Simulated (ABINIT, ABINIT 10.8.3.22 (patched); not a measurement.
## Completion of the band sum in GW: NaF (Villiaumite)

Wanted: gap and time of NaF (Villiaumite) with truncated and completed band sums.

Method: PBEsol and many-body steps on it, plane waves, in ABINIT 10.8.3.22 (patched build).

This is a report of a sequence of runs, with most program output left out.

**1. Set-up**

Symmetry: Fm-3m, No. 225, cubic system. The conventional cell has a = 4.640 Å, b = 4.640 Å, c = 4.640 Å, α = 90.00°, β = 90.00°, γ = 90.00°. Na has 6 F at 2.32 Å nearest. Nearest to F lie 6 Na at 2.32 Å. Farther neighbours and most contacts between anions are not listed.

The cell and positions come from the Crystallography Open Database and are kept as given unless a step says otherwise.

**2. Empty states on the mesh, 4×4×4 mesh, 46 bands**

This step: ABINIT 10.8.3.22 (patched build); DFT, PBEsol, plane waves, norm-conserving pseudopotentials.

The sums over transitions need many empty states on a uniform mesh; this step solves for them.

Contents of run.abi:

```
acell 3*1.0 Angstrom
rprim 
  -0.000000000000 2.320000000000 2.320000000000
  2.320000000000 -0.000000000000 2.320000000000
  2.320000000000 2.320000000000 -0.000000000000
ntypat 2
znucl 11 9
natom 2
typat 1 2
xred 
  0.000000000000 0.000000000000 0.000000000000
  0.500000000000 0.500000000000 0.500000000000
pp_dirpath "pseudos"
pseudos "Na.upf, F.upf"
ecut 38
ngkpt 4 4 4
nshiftk 1
shiftk 0 0 0
kptopt 1
chksymbreak 0
iscf -2
irdden 1
istwfk *1
nband 46
nbdbuf 4
tolwfr 1e-09
nstep 60
prtvol 0
indata_prefix "in"
outdata_prefix "out"
tmpdata_prefix "tmp"
```

Command:

```console
$ abinit run.abi > log
```

The job ended after 9.5 s (1 MPI rank of Arm Neoverse V2, shared host; peak memory 0.07 GiB).

This step gave:

```
gap                                                           : 6.181 eV
k of the valence top                                          : 0, 0, 0
k of the conduction bottom                                    : 0, 0, 0
least direct gap                                              : 6.181 eV
k points computed                                             : 8
lowest point of the top converged band, above the valence top : 67.0480 eV
```

On this mesh the gap is 6.181 eV.

The density comes from a self-consistent run that is not shown.

**3. Screening, 4×4×4 mesh, 42 bands, screening to 152.4 eV**

The RPA dielectric matrix is built and inverted for each q.

This step: RPA screening on PBEsol, plane waves, norm-conserving pseudopotentials.

run.abi: that of step 2 with these lines changed.

```diff
@@ -20,10 +20,11 @@
 chksymbreak 0
-iscf -2
-irdden 1
 istwfk *1
-nband 46
-nbdbuf 4
-tolwfr 1e-09
-nstep 60
-prtvol 0
+occopt 1
+irdwfk 1
+optdriver 3
+nband 42
+ecuteps 5.6
+inclvkb 2
+awtr 1
+symchi 1
 indata_prefix "in"
```

Command:

```console
$ abinit run.abi > log
```

Run time: 9.5 s. Hardware: 1 MPI rank; peak memory 0.15 GiB.

Numbers from this step:

```
ε∞ with local fields, on this mesh, along the program's q direction : 1.820
the same without local fields                                       : 1.909
plasma frequency                                                    : 29.72 eV
plane waves in the screening matrix                                 : 113
```

Local fields lower ε∞ by 5 %. On a Γ-centred mesh this coarse the value itself is usually too large, while a short band sum pulls it down.

**4. 42 bands**

The self-energy is evaluated for the states that the input lists, and the levels follow from it, in one-shot runs by the linearised quasiparticle equation.

This step: G0W0 on PBEsol, plane waves, norm-conserving pseudopotentials.

run.abi: that of step 3 with these lines changed.

```diff
@@ -23,8 +23,15 @@
 irdwfk 1
-optdriver 3
+optdriver 4
 nband 42
+gwcalctyp 0
+ecutsigx 38
+symsigma 1
+nkptgw 1
+kptgw 
+  0.0000000000 0.0000000000 0.0000000000
+bdgw 
+  6 12
 ecuteps 5.6
-inclvkb 2
-awtr 1
-symchi 1
+irdscr 1
+ppmodel 1
 indata_prefix "in"
```

Command:

```console
$ abinit run.abi > log
```

Elapsed: 3.1 s, on 1 MPI rank; peak memory 0.16 GiB.

Numbers from this step:

| Item | Value |
| --- | --- |
| G0W0 gap on the points computed | 10.44 eV |
| starting gap on the mesh | 6.181 eV |
| k of the valence top | 0, 0, 0 |
| k of the conduction bottom | 0, 0, 0 |
| Z at the valence top | 0.823 |
| Z at the conduction bottom | 0.904 |
| least direct G0W0 gap on the computed points | 10.44 eV |

The gap on the mesh goes from 6.18 eV to 10.44 eV, a correction of +4.26 eV.

**5. Screening, 4×4×4 mesh, 16 bands, screening to 152.4 eV**

This step: RPA screening on PBEsol, plane waves, norm-conserving pseudopotentials.

run.abi: that of step 4 with these lines changed.

```diff
@@ -23,15 +23,8 @@
 irdwfk 1
-optdriver 4
-nband 42
-gwcalctyp 0
-ecutsigx 38
-symsigma 1
-nkptgw 1
-kptgw 
-  0.0000000000 0.0000000000 0.0000000000
-bdgw 
-  6 12
+optdriver 3
+nband 16
 ecuteps 5.6
-irdscr 1
-ppmodel 1
+inclvkb 2
+awtr 1
+symchi 1
 indata_prefix "in"
```

Command:

```console
$ abinit run.abi > log
```

Run time: 3.3 s. Hardware: 1 MPI rank; peak memory 0.12 GiB.

Numbers from this step:

* ε∞ with local fields, on this mesh, along the program's q direction: 1.740
* the same without local fields: 1.790
* plasma frequency: 29.72 eV
* plane waves in the screening matrix: 113

**6. 16 bands**

This step: G0W0 on PBEsol, plane waves, norm-conserving pseudopotentials.

run.abi: that of step 5 with these lines changed.

```diff
@@ -23,8 +23,15 @@
 irdwfk 1
-optdriver 3
+optdriver 4
 nband 16
+gwcalctyp 0
+ecutsigx 38
+symsigma 1
+nkptgw 1
+kptgw 
+  0.0000000000 0.0000000000 0.0000000000
+bdgw 
+  6 12
 ecuteps 5.6
-inclvkb 2
-awtr 1
-symchi 1
+irdscr 1
+ppmodel 1
 indata_prefix "in"
```

Command:

```console
$ abinit run.abi > log
```

Elapsed: 2.2 s, on 1 MPI rank; peak memory 0.14 GiB.

This step gave:

* G0W0 gap on the points computed: 10.84 eV
* starting gap on the mesh: 6.181 eV
* k of the valence top: 0, 0, 0
* k of the conduction bottom: 0, 0, 0
* Z at the valence top: 0.812
* Z at the conduction bottom: 0.904
* least direct G0W0 gap on the computed points: 10.84 eV

Against G0W0 in ABINIT (4×4×4 mesh, 42 bands, screening to 152.4 eV, Godby-Needs plasmon pole), the gap moves by +0.404 eV.

**7. Screening, 4×4×4 mesh, 16 bands, screening to 152.4 eV**

This step: RPA screening on PBEsol, plane waves, norm-conserving pseudopotentials.

run.abi: that of step 6 with these lines changed.

```diff
@@ -23,15 +23,10 @@
 irdwfk 1
-optdriver 4
+optdriver 3
 nband 16
-gwcalctyp 0
-ecutsigx 38
-symsigma 1
-nkptgw 1
-kptgw 
-  0.0000000000 0.0000000000 0.0000000000
-bdgw 
-  6 12
 ecuteps 5.6
-irdscr 1
-ppmodel 1
+inclvkb 2
+awtr 1
+symchi 1
+gwcomp 1
+gwencomp 1.5
 indata_prefix "in"
```

Command:

```console
$ abinit run.abi > log
```

Wall time 9.6 s (1 MPI rank); peak memory 0.12 GiB.

Numbers from this step:

```yaml
eps_infinity_with_local_fields_on_this_mesh_along_the_program_s_q_direction: 1.744
the_same_without_local_fields: 1.790
plasma_frequency: 29.72 eV
plane_waves_in_the_screening_matrix: 113
```

**8. 16 bands, completed**

This step: G0W0 on PBEsol, plane waves, norm-conserving pseudopotentials.

run.abi: that of step 7 with these lines changed.

```diff
@@ -23,8 +23,15 @@
 irdwfk 1
-optdriver 3
+optdriver 4
 nband 16
+gwcalctyp 0
+ecutsigx 38
+symsigma 1
+nkptgw 1
+kptgw 
+  0.0000000000 0.0000000000 0.0000000000
+bdgw 
+  6 12
 ecuteps 5.6
-inclvkb 2
-awtr 1
-symchi 1
+irdscr 1
+ppmodel 1
 gwcomp 1
```

Command:

```console
$ abinit run.abi > log
```

Run time: 2.2 s. Hardware: 1 MPI rank; peak memory 0.14 GiB.

Numbers from this step:

- G0W0 gap on the points computed: 10.96 eV
- starting gap on the mesh: 6.181 eV
- k of the valence top: 0, 0, 0
- k of the conduction bottom: 0, 0, 0
- least direct G0W0 gap on the computed points: 10.96 eV

Against G0W0 in ABINIT (4×4×4 mesh, 42 bands, screening to 152.4 eV, Godby-Needs plasmon pole), the gap moves by +0.523 eV.

**9. Screening, 4×4×4 mesh, 20 bands, screening to 152.4 eV**

This step: RPA screening on PBEsol, plane waves, norm-conserving pseudopotentials.

run.abi: that of step 8 with these lines changed.

```diff
@@ -23,17 +23,8 @@
 irdwfk 1
-optdriver 4
-nband 16
-gwcalctyp 0
-ecutsigx 38
-symsigma 1
-nkptgw 1
-kptgw 
-  0.0000000000 0.0000000000 0.0000000000
-bdgw 
-  6 12
+optdriver 3
+nband 20
 ecuteps 5.6
-irdscr 1
-ppmodel 1
-gwcomp 1
-gwencomp 1.5
+inclvkb 2
+awtr 1
+symchi 1
 indata_prefix "in"
```

Command:

```console
$ abinit run.abi > log
```

It took 4.3 s on 1 MPI rank; peak memory 0.12 GiB.

This step gave:

```
ε∞ with local fields, on this mesh, along the program's q direction : 1.780
the same without local fields                                       : 1.846
plasma frequency                                                    : 29.72 eV
plane waves in the screening matrix                                 : 113
```

**10. 20 bands**

This step: G0W0 on PBEsol, plane waves, norm-conserving pseudopotentials.

run.abi: that of step 9 with these lines changed.

```diff
@@ -23,8 +23,15 @@
 irdwfk 1
-optdriver 3
+optdriver 4
 nband 20
+gwcalctyp 0
+ecutsigx 38
+symsigma 1
+nkptgw 1
+kptgw 
+  0.0000000000 0.0000000000 0.0000000000
+bdgw 
+  6 12
 ecuteps 5.6
-inclvkb 2
-awtr 1
-symchi 1
+irdscr 1
+ppmodel 1
 indata_prefix "in"
```

Command:

```console
$ abinit run.abi > log
```

It took 2.3 s on 1 MPI rank; peak memory 0.14 GiB.

Numbers from this step:

```
G0W0 gap on the points computed              : 10.64 eV
starting gap on the mesh                     : 6.181 eV
k of the valence top                         : 0, 0, 0
k of the conduction bottom                   : 0, 0, 0
least direct G0W0 gap on the computed points : 10.64 eV
```

Against G0W0 in ABINIT (4×4×4 mesh, 42 bands, screening to 152.4 eV, Godby-Needs plasmon pole), the gap moves by +0.205 eV.

**11. Screening, 4×4×4 mesh, 20 bands, screening to 152.4 eV**

This step: RPA screening on PBEsol, plane waves, norm-conserving pseudopotentials.

run.abi: that of step 10 with these lines changed.

```diff
@@ -23,15 +23,10 @@
 irdwfk 1
-optdriver 4
+optdriver 3
 nband 20
-gwcalctyp 0
-ecutsigx 38
-symsigma 1
-nkptgw 1
-kptgw 
-  0.0000000000 0.0000000000 0.0000000000
-bdgw 
-  6 12
 ecuteps 5.6
-irdscr 1
-ppmodel 1
+inclvkb 2
+awtr 1
+symchi 1
+gwcomp 1
+gwencomp 2
 indata_prefix "in"
```

Command:

```console
$ abinit run.abi > log
```

It took 10 s on 1 MPI rank; peak memory 0.12 GiB.

Numbers from this step:

```yaml
eps_infinity_with_local_fields_on_this_mesh_along_the_program_s_q_direction: 1.784
the_same_without_local_fields: 1.846
plasma_frequency: 29.72 eV
plane_waves_in_the_screening_matrix: 113
```

**12. 20 bands, completed**

This step: G0W0 on PBEsol, plane waves, norm-conserving pseudopotentials.

run.abi: that of step 11 with these lines changed.

```diff
@@ -23,8 +23,15 @@
 irdwfk 1
-optdriver 3
+optdriver 4
 nband 20
+gwcalctyp 0
+ecutsigx 38
+symsigma 1
+nkptgw 1
+kptgw 
+  0.0000000000 0.0000000000 0.0000000000
+bdgw 
+  6 12
 ecuteps 5.6
-inclvkb 2
-awtr 1
-symchi 1
+irdscr 1
+ppmodel 1
 gwcomp 1
```

Command:

```console
$ abinit run.abi > log
```

The job ended after 2.4 s (1 MPI rank; peak memory 0.14 GiB).

Numbers from this step:

- G0W0 gap on the points computed: 10.79 eV
- starting gap on the mesh: 6.181 eV
- k of the valence top: 0, 0, 0
- k of the conduction bottom: 0, 0, 0
- least direct G0W0 gap on the computed points: 10.79 eV

Against G0W0 in ABINIT (4×4×4 mesh, 42 bands, screening to 152.4 eV, Godby-Needs plasmon pole), the gap moves by +0.346 eV.

**13. The runs together**

Times are wall times on 1 MPI rank of Arm Neoverse V2, shared host, good to a factor of about two. A run's time includes the screening step that it read.

```
                run   mesh  bands  screening cutoff (eV)  DFT gap (eV)  gap on the mesh (eV)  direct (eV)  ε∞ used   time
           42 bands  4×4×4     42                  152.4         6.181                10.439       10.439     1.82   13 s
           16 bands  4×4×4     16                  152.4         6.181                10.843       10.843     1.74  5.5 s
16 bands, completed  4×4×4     16                  152.4         6.181                10.962       10.962     1.74   12 s
           20 bands  4×4×4     20                  152.4         6.181                10.644       10.644     1.78  6.6 s
20 bands, completed  4×4×4     20                  152.4         6.181                10.785       10.785     1.78   13 s
```

**14. Summary of results**

* 42 bands: 10.439 eV
* 16 bands: 10.843 eV
* 16 bands, completed: 10.962 eV
* 20 bands: 10.644 eV
* 20 bands, completed: 10.785 eV

16 bands: +0.404 eV against 42 bands. 16 bands, completed: +0.523 eV against 42 bands. 20 bands: +0.205 eV against 42 bands. 20 bands, completed: +0.346 eV against 42 bands. The row with most bands is itself short of the limit, so it is no exact reference, and agreement of a truncated run with it can be a cancellation between the edges. In the G0W0 runs levels were corrected at 1 k point alone, so a gap called «on the mesh» is the least over those, and an edge elsewhere would be missed. The 4×4×4 mesh is coarse for this cell, which bears on the long-range parts of exchange and screening.

[Paths, hosts, dates, memory and timing lines, banners, echoed tables and standing remarks are left out of the program output.]

[Logs are printed without paths, hosts, clocks, repeated set-up lines and the standing remarks that a program may print on its own settings, such as how far it seeks lower states.]

[Runs of the session that timed out or met a known fault of the program may be left out.]

[Hosts, paths, dates, database ids (printed as entryN), source tags and the programs' standing remarks are cut or masked in the printed files.]

[G0W0 gaps are taken among the corrected bands and points alone; a level outside them can change the order at an edge.]

[Where the unnamed code stands beside ABINIT at settings called matched, ABINIT's density can come from a denser mesh and the files from another edition; pairs whose starting gaps differed by over 0.03 eV were left out, so agreement reads better than it is.]
